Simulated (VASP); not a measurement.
# Loss of hybrid-functional gap opening in rocksalt PbTe when long-range exchange is screened

A global hybrid functional widens a semiconductor's gap by mixing in exact exchange at all distances. HSE keeps that exchange only at short range, which makes it cheaper to converge in a crystal but gives back part of the widening. Lead telluride is an infrared and thermoelectric material with a narrow gap, so the part given back matters for any gap predicted for it. We ask how much of the opening is lost, and how well one constant, set by the range parameter alone, predicts it.

## The gap and the share of exact exchange

In generalised Kohn-Sham theory a global hybrid has the one-electron Hamiltonian

$$\hat h(\alpha)=\hat h_{\rm PBE}+\alpha\left(\hat V_x^{\rm exact}-\hat V_x^{\rm PBE}\right).$$

If the orbitals are held fixed, both band edges move linearly with $\alpha$, and so does the gap:

$$E_g(\alpha)\approx E_g(0)+\alpha\,\frac{dE_g}{d\alpha}.$$

The exact exchange operator has the kernel $-(e^2/4\pi\varepsilon_0)\,\rho(\mathbf r,\mathbf r')/|\mathbf r-\mathbf r'|$, where $\rho$ is the density matrix of the filled orbitals of one spin. HSE divides the interaction,

$$\frac1r=\frac{\operatorname{erfc}(\omega r)}{r}+\frac{\operatorname{erf}(\omega r)}{r},$$

and keeps exact exchange for the first term only. The second is treated semilocally. That semilocal part shifts filled and empty edges nearly alike, and we neglect its effect on the gap.

## The long-range part as a constant

For $\omega r\ll1$ the long-range interaction tends to the constant $2\omega/\sqrt\pi$. The exchange operator is then this constant times $-(e^2/4\pi\varepsilon_0)\rho$. Since $\rho$ projects onto the filled orbitals, every filled level is lowered by the same amount and the empty levels stay put. Removing the long-range part therefore costs

$$L^{\max}=\alpha\,\frac{e^2}{4\pi\varepsilon_0}\,\frac{2\omega}{\sqrt\pi}.$$

Within the approximations made so far this is an upper bound. The Fourier components of $\operatorname{erf}(\omega r)/r$ are all positive and add up to $2\omega/\sqrt\pi$. Each lowers a filled level by at most its own weight, and none raises an empty level.

To allow for a finite exchange hole, let the separation $r$ be distributed as $\exp(-r^2/2\sigma^2)$, with $\sigma$ the width along each Cartesian axis. Writing $\operatorname{erf}(\omega r)/r$ as $(2/\sqrt\pi)\int_0^\omega e^{-t^2r^2}dt$ and averaging gives

$$\left\langle\frac{\operatorname{erf}(\omega r)}{r}\right\rangle=\frac{2\omega}{\sqrt\pi}\,q,\qquad q=\frac{1}{\sqrt{1+2\omega^2\sigma^2}}.$$

## Lead telluride

The starting structure of one or more of the runs came from the Crystallography Open Database. The two band-edge points in the table are both L points of the face-centred cubic zone, equivalent by symmetry, so the PBE gap is direct.

| quantity | symbol | value | unit | origin |
| --- | --- | --- | --- | --- |
| k-point mesh of the calculation | $\mathbf{k}$ | 4×4×4 | – | setting of the run |
| k-point mesh of the PBE run | $\mathbf{k}_0$ | 6×6×6 | – | setting of the run |
| band edges (direct gap): valence top, conduction bottom (fractional k) | $\mathbf{k}_v, \mathbf{k}_c$ | (0.5, 0.5, 0.5), (0.5, 0, 0) | – | computed [1] |
| PBE gap | $E_g(0)$ | 0.7350 | eV | computed [1] |
| share of exact exchange in the global hybrid | $\alpha_g$ | 0.25 | – | setting of the run |
| gap of that global hybrid | $E_g(\alpha_g)$ | 1.657 | eV | computed [2] |
| share of short-range exact exchange in HSE | $\alpha$ | 0.25 | – | setting of the run |
| range parameter of HSE06 | $\omega_6$ | 0.2 | 1/Å | setting of the run |
| computed HSE06 gap, used from here on to size the hole | $E_g^{HSE06}$ | 1.093 | eV | computed [3] |

[1] Computed: VASP 6.6.1, plane waves and PAW, Kohn-Sham DFT, PBE.

[2] Computed: VASP 6.6.1, plane waves and PAW, Kohn-Sham DFT, PBE0.

[3] Computed: VASP 6.6.1, plane waves and PAW, Kohn-Sham DFT, HSE06.

Constants: $e^2/4\pi\varepsilon_0$ = 14.4 eV Å; $a_B$ = 0.52918 Å.

The global hybrid opens the PBE gap by $1.657-0.7350=0.922$ eV, which gives the slope

$$\frac{dE_g}{d\alpha}=\frac{1.657-0.7350}{0.25}=3.688\ \text{eV}.$$

At the share used in HSE the global-hybrid gap is

$$E_g^{\rm glob}=0.7350+0.25\times3.688=1.657\ \text{eV}.$$

This returns the PBE0 gap because the two shares are equal. The assumption of linearity is therefore not tested, and the PBE gap drops out of everything that follows except the size of the opening.

The largest loss, with $\omega_6=0.2$ Å$^{-1}$ (about 0.11 per Bohr radius), is

$$L_6^{\max}=0.25\times14.4\ \text{eV Å}\times\frac{2\times0.2\ \text{Å}^{-1}}{\sqrt\pi}=0.8124\ \text{eV}.$$

The ångströms cancel and leave an energy. The lowest HSE06 gap the model allows is

$$E_g^{06}=1.657-0.8124=0.8446\ \text{eV}.$$

We now use the computed HSE06 gap to find what share of the largest loss occurs:

$$q=\frac{1.657-1.093}{0.8124}=\frac{0.564}{0.8124}=0.694.$$

Solving the Gaussian formula for the width gives

$$\sigma=\frac{1}{\omega_6}\sqrt{\frac{1/q^2-1}{2}}=\frac{1}{0.2\ \text{Å}^{-1}}\sqrt{\frac{1/0.694^2-1}{2}}=3.7\ \text{Å}.$$

The computed loss of 0.564 eV is about 61 % of the 0.922 eV opening. The constant alone would have put it at about 88 %.

| quantity | by hand | reference | unit | hand value less reference |
| --- | --- | --- | --- | --- |
| HSE06 gap with the largest loss, against the HSE06 calculation | 0.8446 | 1.093 (a) | eV | −0.248 (−23 %) |

(a) Full calculation, as in [3].

## What the miss says

The reference is another calculation, not a measurement. The estimate lies 0.248 eV below it, on the side that an upper bound on the loss requires.

The likely main cause is that $\omega r$ is not small. With the fitted width, $\omega_6\sigma$ is about 0.7, so the long-range interaction has already fallen noticeably across the hole. The width reproduces the HSE06 gap by construction, however, and a single value of $\omega$ cannot test the Gaussian form.

Nor is $\sigma$ purely the size of the hole. It corresponds to a root-mean-square separation of roughly 6 Å, about twice the Pb–Te bond length of roughly 3.2 Å. Extended, covalent valence states favour a wide hole, but a second effect acts in the same direction. Once the interaction varies in space, it also lowers the empty edge, which reduces the loss further. The edges of lead telluride at L are strongly coupled to each other, so this contribution should be appreciable. The argument implies that the true hole is narrower than 3.7 Å.

The k mesh adds a doubt of either sign. Unscreened exchange converges slowly, and on the 4×4×4 mesh the treatment of the Coulomb singularity enters the PBE0 gap. An error of 0.1 eV there, a conjectured but plausible size, would pass undiminished into the miss and change $\sigma$ by more than 1 Å. An error of that size could account for part of the 0.248 eV, but not all of it.

## Using the number

The bound is useful in planning calculations. Given the PBE and PBE0 gaps, it shows before any HSE run that screening could remove most of the opening in this material, so the choice of hybrid may matter and is worth checking. That decision can bear an error of a quarter of an electronvolt.

The cutoff of an infrared detector cannot. Mid-infrared photons carry roughly 0.3 eV, so the gap must be known to a few hundredths of an electronvolt. Even the HSE06 value is unsuitable for that purpose as it stands: the runs omit spin-orbit coupling, which in this lead compound narrows the gap by an amount comparable with the gap itself. A detector design should start from a gap measured at the operating temperature.

Measured cost of this study's runs, whether or not they are used above (VASP, SCF and bands, TePb, 2 atoms, cutoff 350 eV), all on 4 MPI ranks of AMD EPYC 9R14 (Zen 4), shared host:

| level | k-mesh | wall time |
| --- | --- | --- |
| PBE | 6×6×6 | 11 s |
| HSE06 | 4×4×4 | 5.2 min |
| PBE0 | 4×4×4 | 5 min |
